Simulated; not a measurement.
# Direct or indirect: Cs2TiF6 (P-3m1)

```
CELL_PARAMETERS angstrom
6.21300 0.00000 0.00000
-3.10650 5.38062 0.00000
0.00000 0.00000 5.00400
ATOMIC_POSITIONS crystal
Cs 0.33333 0.66667 0.69280
Cs 0.66667 0.33333 0.30720
Ti 0.00000 0.00000 0.00000
F 0.85600 0.71200 0.79170
F 0.28800 0.14400 0.79170
F 0.85600 0.14400 0.79170
F 0.71200 0.85600 0.20830
F 0.14400 0.28800 0.20830
F 0.14400 0.85600 0.20830
```

Method: LDA, independent particles, without spin-orbit coupling, line width 0.1 eV (Gaussian). The band structure gives a fundamental gap of 5.11 eV. The spectrum of vertical transitions near the edge:

```tsv
E (eV)	Im ε, E ∥ xy	Im ε, E ∥ z
4.62	0.00	0.00
4.74	0.00	0.00
4.86	0.00	0.00
4.98	0.00	0.00
5.10	0.04	0.10
5.22	0.18	0.59
5.34	0.33	1.35
5.46	1.29	3.08
5.58	3.56	5.84
5.70	5.82	4.64
5.82	5.55	3.56
5.94	4.52	1.62
6.06	2.21	0.34
6.18	0.31	0.07
6.30	0.15	0.07
6.42	0.78	0.51
```

Q: Is the gap direct or indirect, and about where do vertical transitions set in?

A: Direct: the band path has its least direct gap at the fundamental one, 5.11 eV, and the curves rise from there. Lines are broadened by 0.1 eV, which spreads the edge.

Measured cost of the runs behind these results (LDA, Cs2TiF6, 9 atoms, k-mesh 5×5×5, cutoff 420 eV), all on 4 threads of Intel Xeon at 2.50GHz (Skylake/Cascade Lake), shared host:

| run | dense mesh | wall time |
| --- | --- | --- |
| SCF and bands | – | 10 s |
| SCF and optical response | 6×6×5 | 2.5 min |

[Logs are printed without paths, hosts, clocks, repeated set-up lines and the standing remarks that a program may print on its own settings, such as how far it seeks lower states.]
